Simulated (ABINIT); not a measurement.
**A GW chain in ABINIT: AlN (P6_3/mmc)**

Aim: the G0W0 gap of AlN (P6_3/mmc) on LDA, step by step.

Method: LDA and many-body steps on it, plane waves, in ABINIT 10.8.3.

### 1. The starting structure

It takes space group P6_3/mmc (No. 194, hexagonal). The conventional cell has a = 3.312 Å, b = 3.312 Å, c = 4.188 Å, α = 90.00°, β = 90.00°, γ = 120.00°. Nearest to Al lie 5 N at 1.91 to 2.09 Å. Nearest to N lie 5 Al at 1.91 to 2.09 Å. Farther neighbours and most contacts between anions are not listed.

The cell and positions are those that the Materials Project relaxed with its own functionals (PBE, PBE+U or r2SCAN), kept fixed. This is not the form that AlN usually takes at ambient conditions.

### 2. Ground state

This step: ABINIT 10.8.3; DFT, LDA, plane waves, norm-conserving pseudopotentials.

The ground-state density comes first.

run.abi

```
acell 3*1.0 Angstrom
rprim 
  3.312115741816 -0.000000000004 0.000000000000
  -1.656057870905 2.868376372688 0.000000000000
  0.000000000000 0.000000000000 4.187563000000
ntypat 2
znucl 13 7
natom 4
typat 1 1 2 2
xred 
  0.333333333333 0.666666666667 0.750000000000
  0.666666666667 0.333333333333 0.250000000000
  0.333333333333 0.666666666667 0.250000000000
  0.666666666667 0.333333333333 0.750000000000
pp_dirpath "pseudos"
pseudos "Al.upf, N.upf"
ecut 36
ngkpt 6 6 6
nshiftk 1
shiftk 0 0 0
kptopt 1
chksymbreak 0
nband 14
occopt 1
tolvrs 1e-10
nstep 60
prtwf 0
optforces 0
optstress 0
indata_prefix "in"
outdata_prefix "out"
tmpdata_prefix "tmp"
```

On the command line:

```sh
$ OMP_NUM_THREADS=1 mpirun -n 4 abinit run.abi > log
```

Numbers of over 12 decimals in the logs are rounded to 6 here.

What it wrote:

```text
.Version 10.8.3 of ABINIT. v10.8.2 released Aug 2026.

 Symmetries : space group P6_3/m m c (#194); Bravais hP (primitive hexag.)
================================================================================
 Values of the parameters that define the memory need of the present run
     intxc =       0    ionmov =       0      iscf =       7    lmnmax =       6
     lnmax =       6     mgfft =      45  mpssoang =       3    mqgrid =    3001
     natom =       4  nloc_mem =       1    nspden =       1   nspinor =       1
    nsppol =       1      nsym =      24    n1xccc =    2501    ntypat =       2
    occopt =       1   xclevel =       1
-    mband =          14        mffmem =           1         mkmem =           7
       mpw =        2800          nfft =       58320          nkpt =          28
================================================================================
  Rough estimation (10% accuracy) of disk space for files :
================================================================================

--------------------------------------------------------------------------------
------------- Echo of variables that govern the present computation ------------
--------------------------------------------------------------------------------
 -outvars: echo values of preprocessed input variables --------
            acell      1.8897261259E+00  1.8897261259E+00  1.8897261259E+00 Bohr

      chksymbreak           0
             ecut      3.60000000E+01 Hartree
-          fftalg         312

              ixc       -1012
              kpt      0.00000000E+00  0.00000000E+00  0.00000000E+00
                       1.66666667E-01  0.00000000E+00  0.00000000E+00
                       3.33333333E-01  0.00000000E+00  0.00000000E+00
                       5.00000000E-01  0.00000000E+00  0.00000000E+00
                       1.66666667E-01  1.66666667E-01  0.00000000E+00
                       3.33333333E-01  1.66666667E-01  0.00000000E+00
                       3.33333333E-01  3.33333333E-01  0.00000000E+00
                       0.00000000E+00  0.00000000E+00  1.66666667E-01
                       1.66666667E-01  0.00000000E+00  1.66666667E-01
   [... 17 further rows ...]
                       3.33333333E-01  1.66666667E-01  5.00000000E-01
                       3.33333333E-01  3.33333333E-01  5.00000000E-01
         kptrlatt        6    0    0      0    6    0      0    0    6
          kptrlen      3.75539499E+01
P           mkmem           7
            natom           4
            nband          14
            ngfft          36      36      45
             nkpt          28
            nstep          60
             nsym          24
           ntypat           2
              occ      2.000000  2.000000  2.000000  2.000000  2.000000  2.000000
                       2.000000  2.000000  0.000000  0.000000  0.000000  0.000000
                       0.000000  0.000000
        optforces           0
        optstress           0
            prtwf           0
            rprim      3.3121157418E+00 -4.0000000000E-12  0.0000000000E+00
[...]
spgroup         194

           tolvrs      1.00000000E-10

             xred      3.3333333333E-01  6.6666666667E-01  7.5000000000E-01
[...]
znucl       13.00000    7.00000

================================================================================

 chkinp: Checking input parameters for consistency.

================================================================================
== DATASET  1 ==================================================================
-   mpi_nproc: 4, omp_nthreads: 1 (-1 if OMP is not activated)

--- !DatasetInfo
iteration_state: {dtset: 1, }
dimensions: {natom: 4, nkpt: 28, mband: 14, nsppol: 1, nspinor: 1, nspden: 1, mpw: 2800, }
cutoff_energies: {ecut:  36.0, pawecutdg:  -1.0, }
electrons: {nelect:   1.60000000E+01, charge:   0.00000000E+00, occopt:   1.00000000E+00, tsmear:   1.00000000E-02, }

 Real(R)+Recip(G) space primitive vectors, cartesian coordinates (Bohr,Bohr^-1):
 R(1)=  6.2589916  0.0000000  0.0000000  G(1)=  0.1597701  0.0922433  0.0000000
 R(2)= -3.1294958  5.4204458  0.0000000  G(2)=  0.0000000  0.1844867  0.0000000
 R(3)=  0.0000000  0.0000000  7.9133472  G(3)=  0.0000000  0.0000000  0.1263688
 Unit cell volume ucvol=  2.6847237E+02 bohr^3
 Angles (23,13,12)=  9.00000000E+01  9.00000000E+01  1.20000000E+02 degrees

 getcut: wavevector=  0.0000  0.0000  0.0000  ngfft=  36  36  45
         ecut(hartree)=     36.000   => boxcut(ratio)=   2.05862

--- Pseudopotential description ------------------------------------------------
- Al Generated using ONCVPSP code by D. R. Hamann
- 13.00000   3.00000  180309                  znucl, zion, pspdat
12 -1012 2 -1 1854                            pspcod,pspxc,lmax,lloc,mmax
     nproj     2     2     2
  pspatm : epsatm=    0.57439143
         --- l  ekb(1:nproj) -->
[...]
pspatm: atomic psp has been read  and splines computed

- N Generated using ONCVPSP code by D. R. Hamann
-  7.00000   5.00000  180309                  znucl, zion, pspdat
12 -1012 1 -1 1058                            pspcod,pspxc,lmax,lloc,mmax
     nproj     2     2     0
  pspatm : epsatm=    5.30777321
         --- l  ekb(1:nproj) -->
[...]
pspatm: atomic psp has been read  and splines computed

   1.88229268E+02                                ecore*ucvol(ha*bohr**3)
--------------------------------------------------------------------------------

_setup2: Arith. and geom. avg. npw (full set) are    2770.097    2770.078

================================================================================

--- !BeginCycle
iteration_state: {dtset: 1, }
solver: {iscf: 7, nstep: 60, nline: 4, wfoptalg: 0, }
tolerances: {tolvrs: 1.00E-10, }

     iter   Etot(hartree)      deltaE(h)  residm     vres2
 ETOT  1  -25.364554650060    -2.536E+01 9.501E-02 9.773E+02
 ETOT  2  -25.433954184157    -6.940E-02 4.963E-02 7.267E+02
 ETOT  3  -25.670472669192    -2.365E-01 2.303E-02 2.857E+00
 ETOT  4  -25.671490715451    -1.018E-03 6.490E-03 6.610E-02
 ETOT  5  -25.671504993483    -1.428E-05 7.510E-03 1.440E-03
 ETOT  6  -25.671505136974    -1.435E-07 7.378E-03 9.892E-05
 ETOT  7  -25.671505175340    -3.837E-08 3.906E-03 1.504E-06
 ETOT  8  -25.671505175913    -5.735E-10 1.571E-03 9.397E-10
 ETOT  9  -25.671505175914    -1.883E-13 4.447E-04 4.426E-11

 At SCF step    9       vres2   =  4.43E-11 < tolvrs=  1.00E-10 =>converged.

--- !ResultsGS
iteration_state: {dtset: 1, }
comment   : Summary of ground state results
lattice_vectors:
- [  6.2589916,  -0.0000000,   0.0000000, ]
- [ -3.1294958,   5.4204458,   0.0000000, ]
- [  0.0000000,   0.0000000,   7.9133472, ]
lattice_lengths: [   6.25899,    6.25899,    7.91335, ]
lattice_angles: [ 90.000,  90.000, 120.000, ] # degrees, (23, 13, 12)
lattice_volume:   2.6847237E+02
convergence: {deltae: -1.883E-13, res2:  4.426E-11, residm:  4.447E-04, diffor:  0.000E+00, }
etotal    :  -2.56715052E+01
entropy   :   0.00000000E+00
fermie    :   2.74842722E-01
cartesian_stress_tensor: null
pressure_GPa: null
xred      :
- [  3.3333E-01,   6.6667E-01,   7.5000E-01, Al]
- [  6.6667E-01,   3.3333E-01,   2.5000E-01, Al]
- [  3.3333E-01,   6.6667E-01,   2.5000E-01,  N]
- [  6.6667E-01,   3.3333E-01,   7.5000E-01,  N]
cartesian_forces: null
force_length_stats: {min: null, max: null, mean: null, }

 Integrated electronic density in atomic spheres:
 ------------------------------------------------
 Atom  Sphere_radius  Integrated_density
[...]
4        2.00000          5.36280081
================================================================================

 ----iterations are completed or convergence reached----

 Mean square residual over all n,k,spin=   32.094E-07; max=  44.470E-05
 reduced coordinates (array xred) for    4 atoms
       0.333333333333      0.666666666667      0.750000000000
       0.666666666667      0.333333333333      0.250000000000
       0.333333333333      0.666666666667      0.250000000000
       0.666666666667      0.333333333333      0.750000000000
 rms dE/dt=  0.0000E+00; max dE/dt=  0.0000E+00; dE/dt below (all hartree)
    1       0.000000000000      0.000000000000      0.000000000000
    2       0.000000000000      0.000000000000      0.000000000000
    3       0.000000000000      0.000000000000      0.000000000000
    4       0.000000000000      0.000000000000      0.000000000000

 cartesian coordinates (angstrom) at end:
    1      2e-12     1.912251     3.140672
    2      1.656058     0.956125     1.046891
    3      2e-12     1.912251     1.046891
    4      1.656058     0.956125     3.140672
 length scales=  1.889726125908  1.889726125908  1.889726125908 bohr
              =  1.000000000000  1.000000000000  1.000000000000 angstroms
 prteigrs : about to open file out_EIG
 Fermi (or HOMO) energy (hartree) =   0.27484   Average Vxc (hartree)=  -0.41157
 Eigenvalues (hartree) for nkpt=  28  k points:
 kpt#   1, nband= 14, wtk=  0.00463, kpt=  0.0000  0.0000  0.0000 (reduced coord)
  -0.33554   -0.19833    0.02160    0.15479    0.15479    0.21596    0.21596    0.27484
   0.39603    0.43142    0.57190    0.57190    0.68118    0.68119
 prteigrs : prtvol=0 or 1, do not print more k-points.

--- !EnergyTerms
iteration_state     : {dtset: 1, }
comment             : Components of total free energy in Hartree
kinetic             :  1.64485010922273E+01
hartree             :  5.55346338320609E+00
xc                  : -8.51495491632122E+00
Ewald energy        : -2.21794904122372E+01
psp_core            :  7.01112252912072E-01
local_psp           : -1.61982292738656E+01
non_local_psp       : -1.48190730183494E+00
total_energy        : -2.56715051759135E+01
total_energy_eV     : -6.98557242857483E+02
band_energy         :  6.22492492155992E-01

== END DATASET(S) ==============================================================
================================================================================

 -outvars: echo values of variables after computation  --------
           etotal     -2.5671505176E+01
            nband          14
             nkpt          28
          spgroup         194
 [... the other variables as echoed above ...]

 Calculation completed.
```

It took 11 s on 4 MPI ranks of Arm Neoverse V1, shared host; peak memory 0.3 GiB.

This step gave:

| Property | Result |
| --- | --- |
| total energy | -698.5572 eV |
| gap | 3.298 eV |
| k of the valence top | 0, 0, 0 |
| k of the conduction bottom | 0, 0, 0 |
| least direct gap | 3.298 eV |

The gap is direct, at Γ.

[end of part 1 of 3]

[Paths, hosts, dates, memory and timing lines, banners, echoed tables and standing remarks are left out of the program output.]

[Logs are printed without paths, hosts, clocks, repeated set-up lines and the standing remarks that a program may print on its own settings, such as how far it seeks lower states.]

[Runs of the session that timed out or met a known fault of the program may be left out.]

[Hosts, paths, dates, database ids (printed as entryN), source tags and the programs' standing remarks are cut or masked in the printed files.]

[G0W0 gaps are taken among the corrected bands and points alone; a level outside them can change the order at an edge.]

[Where the unnamed code stands beside ABINIT at settings called matched, ABINIT's density can come from a denser mesh and the files from another edition; pairs whose starting gaps differed by over 0.03 eV were left out, so agreement reads better than it is.]
